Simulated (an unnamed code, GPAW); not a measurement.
## RbS3I (model structure): second-harmonic generation and kin

Aim: the second-order susceptibility of RbS3I (model structure), which has no centre of inversion. The cell was made here by substitution or stacking, whether or not such a phase is known. It was built so: All K replaced by Rb and O replaced by S in the R3m structure of KIO3. The cell is first relaxed with the unnamed code.

Calculated with GPAW 26.7.0; DFT, PBE, plane-wave PAW (GPAW data sets), scalar-relativistic, independent-particle second-harmonic generation.

This is a report of a sequence of runs, with most program output left out.

## 1. Starting point

Symmetry: R3m, No. 160, trigonal system. Conventional cell: a = 7.755 Å, b = 7.755 Å, c = 9.694 Å, α = 90.00°, β = 90.00°, γ = 120.00°. I has 3 S at 2.19 Å and 7 Rb at 4.73 to 4.79 Å nearest. Nearest to Rb lie 12 S at 3.69 to 4.25 Å and 7 I at 4.73 to 4.79 Å. Nearest to S lie 1 I at 2.19 Å and 4 Rb at 3.69 to 4.25 Å. All K replaced by Rb and O replaced by S in the R3m structure of KIO3. Farther neighbours and most contacts between anions are not listed.

## 2. Relaxation

The structure was built or cut out here, so it is relaxed before any spectrum is computed.

This step: DFT, PBE, plane-wave PAW, default files, scalar-relativistic, relaxation (unnamed code).

input.yaml reads:

```yaml
crystal:
  lattice:
    - [3.8777219995, 2.2388038403, 3.23131267]
    - [-3.8777219995, 2.2388038403, 3.23131267]
    - [0.0, -4.4776076805, 3.23131267]
  atoms:
    - { symbol: I, position: [0.5, 0.5, 0.5] }
    - { symbol: Rb, position: [0.0093, 0.0093, 0.0093] }
    - { symbol: S, position: [0.1072, 0.5442, 0.5442] }
    - { symbol: S, position: [0.5442, 0.5442, 0.1072] }
    - { symbol: S, position: [0.5442, 0.1072, 0.5442] }
kpoints:
  mp_grid: { grid: [4, 4, 4] }
scf:
  occupations: { method: fermi_dirac, width: 0.05 }
hamiltonian:
  xc: pbe
output:
  forces: true
  stress: true
relax:
  f_tol: 0.02
  max_steps: 50
  cell: {}
```

Run with:

```console
$ dft run input.yaml --threads 1 --pin off --max-ram 4096MiB --backend cpu --events-out ev --progress --plain --runs-dir out
```

Wall time 66 s (1 thread of Arm Neoverse V1, shared host); peak memory 0.37 GiB.

The steps of the relaxation:

```csv
step,energy less that of the first step (eV),largest force component (eV/Å),pressure (GPa),volume (Å³)
1,0.0000,2.6475,5.63,168.32
2,-0.6368,0.0695,-0.25,172.34
3,-0.6869,0.0466,-0.19,170.53
4,-0.7682,0.1337,0.38,164.35
5,-0.7850,0.1642,0.62,163.31
6,-0.7950,0.0255,0.13,167.22
7,-0.7960,0.0170,0.00,168.94
8*,-0.7989,0.0170,0.04,168.94
9,-0.7997,0.0137,-0.03,170.78
10,-0.7998,0.0109,0.00,171.20
11*,-0.7999,0.0109,0.00,171.20
```

Relaxation steps marked * repeat the geometry before them on a plane-wave basis chosen anew for their cell, so energy and pressure can jump there.

Forces are held to the 6 operations that the run works with; a distortion that breaks them can't arise in this run.

```csv
cell as run,before,after,change
a (Å),5.522,5.630,+2.0 %
b (Å),5.522,5.630,+2.0 %
c (Å),5.522,5.630,+2.0 %
α (°),89.22,80.04,-10.3 %
β (°),89.22,80.04,-10.3 %
γ (°),89.22,80.04,-10.3 %
volume (Å³/atom),33.66,34.24,+1.7 %
```

The atoms that moved most (Å, as changes of fractional coordinates times the final cell):

```csv
atom,dx,dy,dz,length
S3,-0.303,-0.175,0.086,0.361
S5,0.303,-0.175,0.086,0.361
S4,0.000,0.350,0.086,0.361
I1,0.000,0.000,-0.194,0.194
Rb2,0.000,0.000,-0.065,0.065
```

Final coordinates:

```cif
data_structure
_symmetry_space_group_name_H-M 'P 1'
_symmetry_Int_Tables_number 1
_cell_length_a 5.6298
_cell_length_b 5.6298
_cell_length_c 5.6298
_cell_angle_alpha 80.040
_cell_angle_beta 80.040
_cell_angle_gamma 80.040
_cell_volume 171.20
loop_
_atom_site_label
_atom_site_type_symbol
_atom_site_fract_x
_atom_site_fract_y
_atom_site_fract_z
_atom_site_occupancy
I1 I 0.48285 0.48285 0.48285 1
Rb2 Rb 0.00357 0.00357 0.00357 1
S3 S 0.05894 0.57977 0.57977 1
S4 S 0.57977 0.57977 0.05894 1
S5 S 0.57977 0.05894 0.57977 1
```

The relaxation ends with a largest force component of 0.011 eV/Å and a pressure of 0.00 GPa.

## 3. Ground state

The self-consistent density comes first; it also tells whether there is a gap, which decides the occupations and the need for a Drude term.

This step: DFT, PBE, plane-wave PAW (GPAW data sets), scalar-relativistic, ground state (GPAW 26.7.0).

gs.py reads:

```python
from ase import Atoms
from ase.dft.bandgap import bandgap
from gpaw import GPAW, PW, FermiDirac

atoms = Atoms(['I', 'Rb', 'S', 'S', 'S'],
              cell=[[3.620273025166, 2.090165605620, 3.770849145800],
                    [-3.620273025166, 2.090165605620, 3.770849145800],
                    [0.000000000000, -4.180331211239, 3.770849145800]],
              scaled_positions=[[0.482853430900, 0.482853430900, 0.482853430900],
                                [0.003569541100, 0.003569541100, 0.003569541100],
                                [0.058937578800, 0.579769724600, 0.579769724600],
                                [0.579769724600, 0.579769724600, 0.058937578800],
                                [0.579769724600, 0.058937578800, 0.579769724600]],
              pbc=[True, True, True])
atoms.calc = GPAW(mode=PW(500), xc='PBE', kpts={'size': (4, 4, 4), 'gamma': True},
                  occupations=FermiDirac(0.05), maxiter=150, txt='gs.txt')
print('energy (eV)', atoms.get_potential_energy())
print('Fermi level (eV)', atoms.calc.get_fermi_level())
print('valence electrons', atoms.calc.get_number_of_electrons())
print('gap (eV)', bandgap(atoms.calc, output=None)[0])
print('direct gap (eV)', bandgap(atoms.calc, direct=True, output=None)[0])
atoms.calc.write('gs.gpw')
```

Run with:

```console
$ OMP_NUM_THREADS=1 python gs.py
```

Numbers from this step:

- energy: -14.40 eV
- Fermi energy: 2.203 eV
- gap on the k-mesh: 0.4054 eV
- direct gap on the mesh: 0.4054 eV
- electrons: 34

There is a gap, 0.41 eV on this mesh (points off the mesh can give less).

## 4. Momentum matrix elements

Second-order sums need momentum matrix elements between all pairs of bands on a mesh that isn't folded by the point group.

This step: DFT, PBE, plane-wave PAW (GPAW data sets), scalar-relativistic, bands at fixed density, momentum matrix elements (GPAW 26.7.0).

nlo.py reads:

```python
from ase.dft.bandgap import bandgap
from gpaw import GPAW, FermiDirac
from gpaw.nlopt.matrixel import make_nlodata

calc = GPAW('gs.gpw').fixed_density(kpts={'size': (6, 6, 6), 'gamma': False}, nbands=47, convergence={'bands': 41},
                                    occupations=FermiDirac(0.001), symmetry={'point_group': False, 'time_reversal': True}, txt='nlo.txt')
print('gap (eV)', bandgap(calc, output=None)[0])
print('direct gap (eV)', bandgap(calc, direct=True, output=None)[0])
print('top band over the Fermi level (eV)', min(calc.get_eigenvalues(kpt=k)[40] for k in range(len(calc.get_ibz_k_points()))) - calc.get_fermi_level())
calc.write('nlo.gpw', mode='all')
make_nlodata('nlo.gpw', ni=5, nf=41).write('mml.npz')
```

Run with:

```console
$ OMP_NUM_THREADS=1 python nlo.py
```

Numbers from this step:

- direct gap on the mesh: 0.5681 eV

## 5. Second-harmonic generation

The second-order response, which needs sums over three bands.

This step: DFT, PBE, plane-wave PAW (GPAW data sets), scalar-relativistic, independent-particle second-harmonic generation (GPAW 26.7.0).

shg.py reads:

```python
import numpy as np
from gpaw.mpi import world
from gpaw.nlopt.basic import NLOData
from gpaw.nlopt.shg import get_shg

nlodata = NLOData.load('mml.npz', comm=world)
w = np.linspace(0.05, 6, 121)
for pol in ['xxy', 'xxz', 'zxx']:
    x = get_shg(nlodata, freqs=w, eta=0.05, pol=pol, eshift=0, gauge='lg', out_name=f'shg_{pol}.npy')
    np.savetxt(f'shg_{pol}.txt', np.c_[w, x[1].real * 1e12, x[1].imag * 1e12], fmt='%.5g', header='eV, Re and Im chi(2) in pm/V')
```

Run with:

```console
$ OMP_NUM_THREADS=1 python shg.py
```

Read-outs, printed or worked out from the files:

* largest chi(2) component at low energy: 189.1 pm/V
* largest chi(2) at a resonance: 1802 pm/V

Sum at mesh points, not converged in k. The |χ(2)(−2ω;ω,ω)| by pump photon energy:

```csv
pump photon energy (eV),xxy (pm/V),xxz (pm/V),zxx (pm/V)
0.2,212,194,91.3
0.4,383,724,105
0.6,53.0,647,475
0.8,161,340,770
1.0,669,757,1552
1.2,845,593,566
1.4,293,234,93.7
1.6,451,146,119
1.8,431,105,259
2.0,325,137,145
2.2,196,110,93.8
2.4,167,124,222
2.6,163,40.0,243
2.8,283,59.4,102
3.0,158,21.7,268
3.2,203,90.1,69.4
3.4,269,34.8,102
3.6,49.7,49.1,69.1
3.8,53.1,21.3,164
4.0,76.0,39.3,66.2
4.2,31.7,47.0,59.6
4.4,11.0,23.9,71.4
4.6,9.55,14.9,48.0
4.8,9.38,11.6,13.0
5.0,6.46,22.9,25.1
5.2,8.65,10.3,15.3
5.4,17.8,3.72,22.9
5.6,42.6,6.16,10.8
5.8,31.6,8.06,45.1
6.0,46.5,25.0,28.9
```

## 6. Shift current

The shift current is the intrinsic part of the bulk photovoltaic effect.

This step: DFT, PBE, plane-wave PAW (GPAW data sets), scalar-relativistic, independent-particle shift current (GPAW 26.7.0).

shift.py reads:

```python
import numpy as np
from gpaw.mpi import world
from gpaw.nlopt.basic import NLOData
from gpaw.nlopt.shift import get_shift

nlodata = NLOData.load('mml.npz', comm=world)
w = np.linspace(0.0, 8, 121)
for pol in ['xxy', 'xxz', 'zxx']:
    x = get_shift(nlodata, freqs=w, eta=0.2, pol=pol, eshift=0, Etol=0.01, out_name=f'shift_{pol}.npy')
    np.savetxt(f'shift_{pol}.txt', np.c_[w, x[1].real * 1e6], fmt='%.5g', header='eV, sigma in uA/V^2')
```

Run with:

```console
$ OMP_NUM_THREADS=1 python shift.py
```

Read-outs, printed or worked out from the files:

| Item | Value |
| --- | --- |
| largest shift conductivity in size | 17.68 uA/V² |

Sum at mesh points, not converged in k. The shift-current conductivity by photon energy; values in uA/V²:

```csv
photon energy (eV),xxy,xxz,zxx
0.0,0,0,0
0.5,0.258,0.320,0.550
1.0,0.692,0.932,2.00
1.5,-4.87,-7.99,-3.02
2.0,-8.78,-11.7,-8.01
2.5,3.76,-15.7,-3.70
3.0,8.20,-11.7,3.84
3.5,7.57,-6.65,-1.21
4.0,3.49,-4.78,1.28
4.5,2.44,-0.551,2.83
5.0,1.12,2.72,1.54
5.5,1.24,3.98,1.73
6.0,3.67,1.38,2.04
6.5,7.50,-0.280,1.13
7.0,9.11,12.0,3.32
7.5,3.66,10.5,7.41
8.0,-2.32,10.3,4.24
```

## 7. Outcome

* largest chi(2) component at low energy (second-harmonic generation, xxy): 189 pm/V
* largest shift conductivity in size (shift current): 17.7 uA/V²

**Reading.** The largest component at low energy is 189 pm/V; the highest resonance of the components run reaches 1802 pm/V on the program's fine grid, a height that hangs on mesh and broadening. Heights and fine structure depend on the k-mesh and the broadening typed. These are independent-particle sums without local fields or excitons, and a gap that is too small makes χ(2) too large. Far below the gap xxz and zxx should agree (Kleinman symmetry); they don't here, so these values are doubtful. Spin-orbit coupling is left out although heavy atoms are present.

[Machine, clock and banner lines and Python warnings are left out of the logs.]

[Logs are printed without paths, hosts, clocks, repeated set-up lines and the standing remarks that a program may print on its own settings, such as how far it seeks lower states.]

[Hosts, paths, dates, database ids (printed as entryN), source tags and the programs' standing remarks are cut or masked in the printed files.]
